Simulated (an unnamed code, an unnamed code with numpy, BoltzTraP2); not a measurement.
# VO2F: Seebeck coefficient, 300 K against p-type doping, fitted and tested on a withheld row

System: VO2F, 1 V, 2 O and 1 F in the cell, space group Cm. Cell as run: a = 5.887, b = 5.887, c = 4.217 Å, angles 114.9, 114.9, 30.8°, 4 atoms. From the study “Band extrema and thermoelectric coefficients of VO2F”.

Method: DFT PBEsol, scalar-relativistic, plane waves, PAW (unnamed code). Settings shared by all rows: cutoff 420 eV. Semilocal functionals usually give gaps that are too small, and light masses that are too light along with them. The run has no spin, although the cell holds d or f elements that can carry moments.

Boltzmann transport in rigid bands with a constant relaxation time, without phonon drag. Mean of the diagonal.

Results; the value marked ? is withheld:

```csv
p-type doping (cm⁻³),"Seebeck coefficient, 300 K (μV/K)"
1.000e17,?
1.000e18,714.4
3.000e18,619.7
1.000e19,516.0
3.000e19,421.5
1.000e20,318.3
3.000e20,225.3
1.000e21,129.8
```

Choose a law, fit it, and give the withheld Seebeck coefficient, 300 K (p-type doping = 1.000e17 cm⁻³).

**Law.** For a non-degenerate semiconductor the Seebeck coefficient moves by (k/e) ln 10 = 198 μV/K for each decade of carriers, a straight line in log10 n. Only rows with |S| over 200 μV/K (a picked bound, near the onset of degeneracy) and past any maximum of |S| are used. In symbols, S = c0 + c1 log10 n, with Seebeck coefficient, 300 K in μV/K.

**Fit.** Least squares on 6 rows: the means are 19.2385 for log10 n and 469.2 for the value; the sums about the means are Sxx = 4.34129 and Sxy = -857.805. So c1 = Sxy/Sxx = -197.592 and c0 = 469.2 − c1 × 19.2385 = 4270.57.

```csv
p-type doping (cm⁻³),log10 n,computed,fit,computed − fit
1.000e18,18,714.4,713.91,0.49
3.000e18,18.477,619.7,619.66,0.04
1.000e19,19,516.0,516.32,-0.32
3.000e19,19.477,421.5,422.07,-0.57
1.000e20,20,318.3,318.73,-0.43
3.000e20,20.477,225.3,224.48,0.82
```

The slope is -198 μV/K a decade, 100 % of the non-degenerate 198.

**Prediction.** At p-type doping = 1.000e17 cm⁻³, log10 n = 17, so the law predicts 911.51 μV/K. The computed value is 912.8 μV/K, 1.29 above the prediction (0.1 % of it). The row lies beyond the fitted rows, so this is an extrapolation. The miss is 2.6 times the rms residual of the fit, 0.50.

Measured cost of this study's runs, whether or not they are used above (unnamed code, PBEsol, VO2F, 4 atoms, cutoff 420 eV), all on 2 threads of Intel Xeon 6975P-C (Granite Rapids), shared host:

| run | k-mesh | dense mesh | runs | wall time |
| --- | --- | --- | --- | --- |
| SCF | 6×6×4 | – | 1 | 1.7 s |
| cell relaxation | 6×6×6 | – | 1 | 13 s |
| cell relaxation | 8×8×6 | – | 2 | 81 s to 2.3 min each |
| SCF, dense-mesh levels and bands, from a saved state | 8×8×6 | 10×10×8 | 1 | 9.2 s |
| SCF and states at listed k-points, from a saved state | 8×8×6 | – | 3 | 3.6 to 7 s each |

[Launcher and loader lines and one remark on files are left out of these logs.]

[Logs are printed without paths, hosts, clocks, repeated set-up lines and the standing remarks that a program may print on its own settings, such as how far it seeks lower states.]

[Hosts, paths, dates, database ids (printed as entryN), source tags and the programs' standing remarks are cut or masked in the printed files.]
